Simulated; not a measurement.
# Sharvin conductance of InFe2O4 (R-3m)

Aim: how many channels does InFe2O4 (R-3m) offer at the Fermi level along one axis?

Program: an electronic-structure code. Level of theory: plane-wave DFT, PBEsol, PAW files, collinear spin; ballistic transport by layer matching (Landauer), zero bias. Results are calculated unless marked as measured.

In doubt: warnings of the run leave room for a lower electronic state, so energies may not be the lowest and differences between runs may mislead.

## Step 1: The starting structure

It takes space group R-3m (No. 166, trigonal). The conventional cell has a = 3.402 Å, b = 3.402 Å, c = 26.077 Å, α = 90.00°, β = 90.00°, γ = 120.00°. Nearest to In lie 6 O at 2.24 Å. Fe has 5 O at 1.99 to 2.23 Å nearest. Nearest to O lie 1 Fe at 2.01 Å and 3 In at 2.24 Å. O has 4 Fe at 1.99 to 2.23 Å nearest. Farther neighbours and most contacts between anions are not listed.

## Step 2: Ground state

A single point of the primitive cell comes first: the pressure, the moment and the density of states show where the cell and the Fermi level stand.

input.yaml reads:

```yaml
crystal:
  lattice:
    - [1.7012170301, 0.9821981103, 8.6922220726]
    - [-1.7012170301, 0.9821981103, 8.6922220726]
    - [0.0, -1.9643962206, 8.6922220726]
  atoms:
    - { symbol: In, position: [1.0, 0.0, 0.0] }
    - { symbol: Fe, position: [0.214931, 0.214931, 0.214931], spin: 3.0 }
    - { symbol: Fe, position: [0.785069, 0.785069, 0.785069], spin: 3.0 }
    - { symbol: O, position: [0.292167, 0.292167, 0.292167] }
    - { symbol: O, position: [0.707833, 0.707833, 0.707833] }
    - { symbol: O, position: [0.129405, 0.129405, 0.129405] }
    - { symbol: O, position: [0.870595, 0.870595, 0.870595] }
magnetization:
  spin_polarized: true
hamiltonian:
  xc: pbesol
scf:
  occupations: { method: fermi_dirac, width: 0.1 }
kpoints:
  mp_grid: { grid: [14, 14, 14] }
output:
  dos: { projected: false, e_range: [-8, 6], de: 0.05 }
  forces: true
  stress: true
```

On the command line:

```console
$ dft run input.yaml --threads 2 --pin off --max-ram 4096MiB --backend cpu --events-out ev --progress --plain --runs-dir out
```

Numbers of over 12 decimals in the logs are rounded to 6 here.

Output:

```text
basis.fft_grid_basis auto: the FFT boxes are laid along the combinations [[1, 0, -1], [0, 1, -1], [0, 0, 1]] of the cell's own vectors, 3.402, 3.402 and 8.911 Å long. The dense box has 24×24×60 points. Along the cell's own vectors, as sized, it would have 60×60×60, 6.25 times as many. Of the 12 symmetry operations that the crystal satisfies within crystal.symmetry.tolerance (time reversal apart; of a slab, those that [...]
Engine: dft, aarch64-unknown-linux-gnu
Pseudopotentials: kind: paw
Pseudopotential: In, paw, valence charge 13, recommended cutoff 420 eV (normal), In.paw
Pseudopotential: Fe, paw, valence charge 16, recommended cutoff 420 eV (normal), Fe.paw
Pseudopotential: O, paw, valence charge 6, recommended cutoff 420 eV (normal), O.paw
Functional definition: PBEsol
  exchange = pbesol_x
  correlation = pbesol_c
Crystal: 7 atoms, lattice volume = 87.145 Å³
Basis set: ecut = 420 eV, 1709 PW (Γ), FFT grids on a1−a3, a2−a3, a3, exchange–correlation on 48×48×120 points (8 copies of the dense FFT grid, shifted against one another)
Bands: 45, of which v1, the nominal top of the filled ones, is band 35 counted from 1 (34 counted from 0)
Symmetry: 12 space group operations
Space group: R-3m (ITA 166), of the structure as read, at distance tolerance 4.4e-5 Å
Magnetic group: BNS 166.97 (UNI 1327), of the structure as read, at distance tolerance 4.4e-5 Å
k-points: 288 of 2744
Non-local potential: In, projectors of the file, l = 0: 2, l = 1: 2, l = 2: 2, l = 3: 2
Non-local potential: Fe, projectors of the file, l = 0: 3, l = 1: 2, l = 2: 3, l = 3: 1
Non-local potential: O, projectors of the file, l = 0: 2, l = 1: 2, l = 2: 1
PAW form: soft (Blöchl's): semilocal exchange-correlation on the pseudo side does not see the compensation charge
PAW frozen core: In, regenerated for the run's functional, and the local potential with it (the file was generated under x = pbe(κ = 0.804, μ = 0.219515), c = pbe(β = 0.066725))
PAW frozen core: Fe, regenerated for the run's functional, and the local potential with it (the file was generated under x = pbe(κ = 0.804, μ = 0.219515), c = pbe(β = 0.066725))
PAW frozen core: O, regenerated for the run's functional, and the local potential with it (the file was generated under x = pbe(κ = 0.804, μ = 0.219515), c = pbe(β = 0.066725))
PAW one-centre angular grid: In, 590 points (default); XC on 64 Gauss nodes
PAW one-centre angular grid: Fe, 590 points (default); XC on 64 Gauss nodes
PAW one-centre angular grid: O, 110 points (default); XC on 64 Gauss nodes
Initial density: superposition of atomic densities (chi_scale 0.1, normalization cell, long waves kept (reshape's long-wave potential 0.19 eV rms))
Starting moments: Σ|m| = 6 μB on 2 of 7 sites
Initial wavefunctions: pseudopotential atomic-orbital guess
Functional: x = pbesol(κ = 0.804, μ = 0.123457), c = pbesol(β = 0.046)
SCF iter   1: F=—  HF=-16664.959469 eV  |F-HF|=—  |Δ(HF+E_count)|=         —  Δρ=9.62e-2 (↑9.62e-2 ↓4.33e-2)  dr2=9.26e0  dr2_m=2.12e0  M=7.647 μB ∫|m|=7.647 μB  β_m=0.30  ethr=3.10e-3  ⟨swp⟩=5.7  Hψ=86319  notcnv=0  defer=468
Mixer restart at iter 1: flushing history
preconditioner: auto → Kerker (q_TF=auto, 2.624 Å⁻¹)  [metal: Δε(μ)=0.000 eV  Ē_g=11.938 eV  σ=0.100 eV  W_gap=0.00  n_scr=30 (ndim 8)  ℏωp=29.0 eV  f_vac=0.002  D(μ)=8.39/eV (n_scr^D=100)]
spin=Collinear: Kerker preconditioning applied to the charge; magnetization (m = ρ↑ − ρ↓) channel mixes plain (no charge-response kernel on spin).
SCF iter   2: F=—  HF=-16665.361687 eV  |F-HF|=—  |Δ(HF+E_count)|=   4.02e-1  Δρ=7.23e-2 (↑7.23e-2 ↓5.46e-2)  dr2=1.91e0  dr2_m=2.89e0  M=8.738 μB ∫|m|=8.739 μB  β_m=0.55  ethr=3.10e-3  ⟨swp⟩=2.5  Hψ=50903  notcnv=0  defer=889
SCF iter   3: F=—  HF=-16665.162116 eV  |F-HF|=—  |Δ(HF+E_count)|=   2.00e-1  Δρ=3.10e-2 (↑3.10e-2 ↓2.70e-2)  dr2=6.53e-1  dr2_m=5.65e-1  M=8.909 μB ∫|m|=8.910 μB  β_m=0.75  ethr=2.77e-3  ⟨swp⟩=2.0  Hψ=35999  notcnv=0  defer=852
SCF iter   4: F=—  HF=-16665.079270 eV  |F-HF|=—  |Δ(HF+E_count)|=   8.28e-2  Δρ=4.14e-3 (↑4.14e-3 ↓3.57e-3)  dr2=1.37e-1  dr2_m=1.53e-3  M=8.989 μB ∫|m|=8.997 μB  β_m=0.88  ethr=9.47e-4  ⟨swp⟩=2.5  Hψ=46474  notcnv=0  defer=846
SCF iter   5: F=—  HF=-16665.070361 eV  |F-HF|=—  |Δ(HF+E_count)|=         —  Δρ=2.60e-3 (↑2.28e-3 ↓2.60e-3)  dr2=4.76e-2  dr2_m=1.73e-4  M=8.992 μB ∫|m|=9.001 μB  β_m=0.88  ethr=1.99e-4  ⟨swp⟩=1.7  Hψ=32142  notcnv=0  defer=805
Mixer restart at iter 5: flushing history
SCF iter   6: F=—  HF=-16665.072902 eV  |F-HF|=—  |Δ(HF+E_count)|=   2.54e-3  Δρ=1.18e-3 (↑1.18e-3 ↓1.10e-3)  dr2=2.43e-2  dr2_m=1.03e-4  M=8.991 μB ∫|m|=9.000 μB  β_m=0.94  ethr=6.90e-5  ⟨swp⟩=2.2  Hψ=37841  notcnv=0  defer=796
SCF iter   7: F=—  HF=-16665.072410 eV  |F-HF|=—  |Δ(HF+E_count)|=   4.92e-4  Δρ=1.33e-3 (↑1.33e-3 ↓1.17e-3)  dr2=8.91e-3  dr2_m=4.52e-5  M=8.993 μB ∫|m|=9.001 μB  β_m=0.82  ethr=3.53e-5  ⟨swp⟩=2.0  Hψ=32574  notcnv=0  defer=796
SCF iter   8: F=—  HF=-16665.071050 eV  |F-HF|=—  |Δ(HF+E_count)|=   1.36e-3  Δρ=7.10e-4 (↑7.10e-4 ↓4.86e-4)  dr2=3.09e-3  dr2_m=1.64e-5  M=8.992 μB ∫|m|=9.000 μB  β_m=0.71  ethr=1.29e-5  ⟨swp⟩=2.0  Hψ=47922  notcnv=0  defer=795
SCF iter   9: F=—  HF=-16665.070357 eV  |F-HF|=—  |Δ(HF+E_count)|=   6.93e-4  Δρ=2.98e-4 (↑2.08e-4 ↓2.98e-4)  dr2=5.80e-4  dr2_m=9.64e-6  M=8.993 μB ∫|m|=9.001 μB  β_m=0.86  ethr=4.47e-6  ⟨swp⟩=2.3  Hψ=35603  notcnv=0  defer=794
SCF iter  10: F=—  HF=-16665.070397 eV  |F-HF|=—  |Δ(HF+E_count)|=   4.01e-5  Δρ=1.22e-4 (↑1.07e-4 ↓1.22e-4)  dr2=8.80e-5  dr2_m=1.04e-6  M=8.994 μB ∫|m|=9.001 μB  β_m=0.93  ethr=8.40e-7  ⟨swp⟩=2.0  Hψ=33998  notcnv=0  defer=794
SCF iter  11: F=—  HF=-16665.070322 eV  |F-HF|=—  |Δ(HF+E_count)|=   7.49e-5  Δρ=1.25e-4 (↑6.20e-5 ↓1.25e-4)  dr2=2.31e-5  dr2_m=1.87e-6  M=8.994 μB ∫|m|=9.001 μB  β_m=0.96  ethr=1.28e-7  ⟨swp⟩=2.0  Hψ=36401  notcnv=0  defer=792
SCF iter  12: F=—  HF=-16665.070325 eV  |F-HF|=—  |Δ(HF+E_count)|=   3.16e-6  Δρ=4.06e-5 (↑1.98e-5 ↓4.06e-5)  dr2=3.26e-6  dr2_m=2.20e-7  M=8.994 μB ∫|m|=9.001 μB  β_m=0.98  ethr=3.34e-8  ⟨swp⟩=2.2  Hψ=36027  notcnv=0  defer=792
SCF iter  13: F=—  HF=-16665.070326 eV  |F-HF|=—  |Δ(HF+E_count)|=   1.07e-6  Δρ=1.53e-5 (↑1.16e-5 ↓1.53e-5)  dr2=4.97e-7  dr2_m=1.24e-8  M=8.994 μB ∫|m|=9.001 μB  β_m=0.99  ethr=4.72e-9  ⟨swp⟩=2.0  Hψ=40824  notcnv=0  defer=792
SCF iter  14: F=—  HF=-16665.070327 eV  |F-HF|=—  |Δ(HF+E_count)|=   1.80e-7  Δρ=6.67e-6 (↑4.31e-6 ↓6.67e-6)  dr2=9.80e-8  dr2_m=4.09e-9  M=8.994 μB ∫|m|=9.001 μB  β_m=1.00  ethr=7.20e-10  ⟨swp⟩=2.0  Hψ=35605  notcnv=0  defer=792
SCF iter  15: F=-16665.070327 eV  HF=-16665.070327 eV  |F-HF|=1.23e-8  |Δ(HF+E_count)|=   2.92e-8  Δρ=2.84e-6 (↑1.89e-6 ↓2.84e-6)  dr2=2.21e-8  dr2_m=3.28e-10  M=8.994 μB ∫|m|=9.001 μB  ethr=1.42e-10  ⟨swp⟩=8.3  Hψ=100161  notcnv=0
SCF 1 converged in 15 iterations: F = -16665.070327 eV  dr2 = 2.21e-8
  greatest PAW one-centre occupation: 1.004 electrons in one spin orbital (limit 2), on the Fe atom at site 2 (counted from 0), in its partial waves of l = 1
the search or the solves at the SCF's close seem to have found levels that the self-consistency loop had missed (the run counts 1). By its estimate they hold under 1e-12 electrons; where the run keeps them, the occupations were computed again with them
WARN: an SCF from antiferromagnetic starting moments (0.00, -3.82, 3.82, 0.00, 0.00, 0.00, 0.00 Bohr magnetons, atom by atom) was not made, by what the run has read of turns of its moments that order reads lower: the deck asks for what bars it, or types moments that do (magnetization.spin_polarized, in the input reference, names some of the keys), or the run goes by scf.lower_state_search: light, the default, which as a rule tries one only behind a close that has lost an order of both signs, or on which an open d or half-filled 4f shell of a PAW file has lost a moment that was set nearer to Hund's than to what is left; [rest of the remark cut]
SCF converged after 15 iterations
Magnetization: 8.9938 μB (38.9969 up, 30.0031 down)
Absolute magnetization: 9.0014 μB (∫|ρ↑−ρ↓|, with the PAW one-centre terms)
Spin contamination: 0.0232 ħ² per cell (⟨S²⟩ above its minimum at these occupations)
Per-site moments (μB) at R_I (Å): [(0.010899, 0.923412), (3.529458, 0.818911), (3.529458, 0.818911), (0.117142, 0.830799), (0.117142, 0.830799), (0.373467, 0.818911), (0.373467, 0.818911)]
Free energy (F): -16665.070327 eV
Harris-Foulkes:  -16665.070327 eV  (|F-HF|=1.23e-8)
Internal energy: -16664.940444 eV  (E = F + TS)
E sigma→0 (E₀):  -16665.005385 eV
Entropy (-TS):   -0.129882 eV (-18.555 meV/atom)
Fermi energy:    10.277092 eV
--- Per-component energies (eV) ---
  E_band       = -727.875775
  E_kinetic    = 1612.645110
  E_local      = -8241.947130  (includes V_loc(G=0)·N_el)
  E_nonlocal   = 1025.056804
  E_hartree    = 3345.303099
  E_xc         = -727.111112
  E_vxc        = -761.243486  (∫ρ·V_xc dr)
  E_paw        = -7373.264723  (= ΣΔE_a)
  E_vpaw       = -1052.997925  (= ΣTr[D̂ρ^β])
  E_aug_tail   = 0.011554  (compensation charges beyond the density's cutoff)
  E_ewald      = -6306.369504
  E_core_change = 0.735457  (= ΣΔE_core)
  E_smearing   = -0.129882  (= −TS)
  E_closure    = 0.000000  (closes the sum)
  Σ components = -16665.070327   (vs F -16665.070327, Δ=0.00e0)
--- Forces (eV/Å), atoms counted from 1 ---
  atom   1  In    -0.00000000    -0.00000000    -0.00000000
  atom   2  Fe     0.00000000     0.00000000    -0.24293697
  atom   3  Fe    -0.00000000    -0.00000000     0.24293697
  atom   4  O      0.00000000    -0.00000000    -0.03075584
  atom   5  O     -0.00000000     0.00000000     0.03075584
  atom   6  O     -0.00000000     0.00000000    -0.35719399
  atom   7  O      0.00000000    -0.00000000     0.35719399
  max |Σ_I F_I| component: 1.67e-16 eV/Å
--- Stress (GPa, compression-positive) ---
       -7.496848       0.000000       0.000000
        0.000000      -7.496848       0.000000
        0.000000       0.000000      -7.413257
  P = ⅓ Tr σ = -7.4690 GPa (-74.690 kbar)
--- Band table (eV; the first three rows and the last of 576) ---
  k-point 0 ↑: bands = [... 31 lower, 7.6642, 7.6642, 8.2467, 8.3669, 9.7408, 9.7408, 9.9847, 9.9847, ... 6 higher]
  k-point 1 ↑: bands = [... 31 lower, 7.5695, 7.6783, 8.3152, 8.4151, 9.6476, 9.6664, 9.7530, 9.9141, ... 6 higher]
  k-point 2 ↑: bands = [... 31 lower, 7.3555, 7.6974, 8.2961, 8.5255, 9.3992, 9.4617, 9.5620, 9.7104, ... 6 higher]
  k-point 287 ↓: bands = [... 31 lower, 10.7259, 10.7259, 10.7746, 11.4499, 11.4945, 12.7811, 12.7811, 12.8953, ... 6 higher]
```

Run time: 1.8 min. Hardware: 2 threads of Arm Neoverse V1, shared host; peak memory 1.5 GiB; 3.5 min of CPU time.

In the SCF lines HF is the Harris–Foulkes energy and dr2 the Hartree energy of the density residual, in eV; the loop may stop once dr2 is under the threshold and the program's other checks hold. Hψ counts applications of the Hamiltonian.

Numbers from this step:

```
free energy             : -16665.0703 eV
energy at zero smearing : -16665.0054 eV
Fermi energy            : 10.28 eV
magnetization           : 8.994 μB
absolute magnetization  : 9.001 μB
site moments            : 0.01090, 3.529, 3.529, 0.1171, 0.1171, 0.3735, 0.3735 μB
pressure                : -7.469 GPa
```

The density of states has structure finer than the step of the table below, so its rows give means over 0.25 eV, whole bins alone (the curve runs from -8 to 0.7 eV). Peaks (eV: height): total -6.100: 9.06, -5.150: 8.45, -4.900: 9.18, -4.400: 9.72, -4.050: 8.87, -2.800: 9.62, 0.450: 12.0; up -6.550: 4.88, -6.100: 7.63, -4.300: 4.77, -3.300: 5.97, -3.100: 5.65, -2.800: 5.59, -2.400: 5.33; down -5.800: 4.66, -5.150: 5.32, -4.900: 5.86, -4.400: 5.64, -3.800: 4.56, 0.100: 6.61, 0.450: 11.9.

Cut short of the highest computed levels, where the bands run out. Table of density of states by energy, zero at the Fermi level; means over each step; values in states/eV a cell:

```
energy (eV)  total      up     down
      -7.75      0       0        0
      -7.50  0.187   0.187        0
      -7.25   3.25    3.24  0.00689
      -7.00   5.06    3.28     1.78
      -6.75   3.89    2.80     1.10
      -6.50   4.60    3.46     1.14
      -6.25   6.25    4.83     1.43
      -6.00   6.74    4.63     2.10
      -5.75   5.44    2.54     2.90
      -5.50   5.67    2.63     3.04
      -5.25   5.49    2.60     2.88
      -5.00   6.47    2.40     4.07
      -4.75   5.03    2.34     2.68
      -4.50   6.71    3.08     3.63
      -4.25   6.69    4.14     2.55
      -4.00   7.66    4.12     3.55
      -3.75   5.90    1.73     4.17
      -3.50   5.83    3.22     2.62
      -3.25   6.92    5.01     1.91
      -3.00   7.05    4.48     2.58
      -2.75   7.33    4.61     2.72
      -2.50   5.32    4.25     1.07
      -2.25   3.23    3.14   0.0887
      -2.00   2.25    2.25        0
      -1.75   1.75    1.75        0
      -1.50   1.53    1.53        0
      -1.25   2.83    2.83        0
      -1.00   1.66    1.66        0
      -0.75   2.57    2.52   0.0541
      -0.50   3.06    2.58    0.475
      -0.25   1.29   0.155     1.13
       0.00   4.52  0.0115     4.51
       0.25   4.81  0.0426     4.77
       0.50   7.21  0.0820     7.13
```

The pressure of -7.5 GPa shows that this functional would shrink the cell, by an amount that the stiffness sets; the lattice is kept as given.

(Continued in part 2 of 2.)

[Logs are printed without paths, hosts, clocks, repeated set-up lines and the standing remarks that a program may print on its own settings, such as how far it seeks lower states.]

[Hosts, paths, dates, database ids (printed as entryN), source tags and the programs' standing remarks are cut or masked in the printed files.]
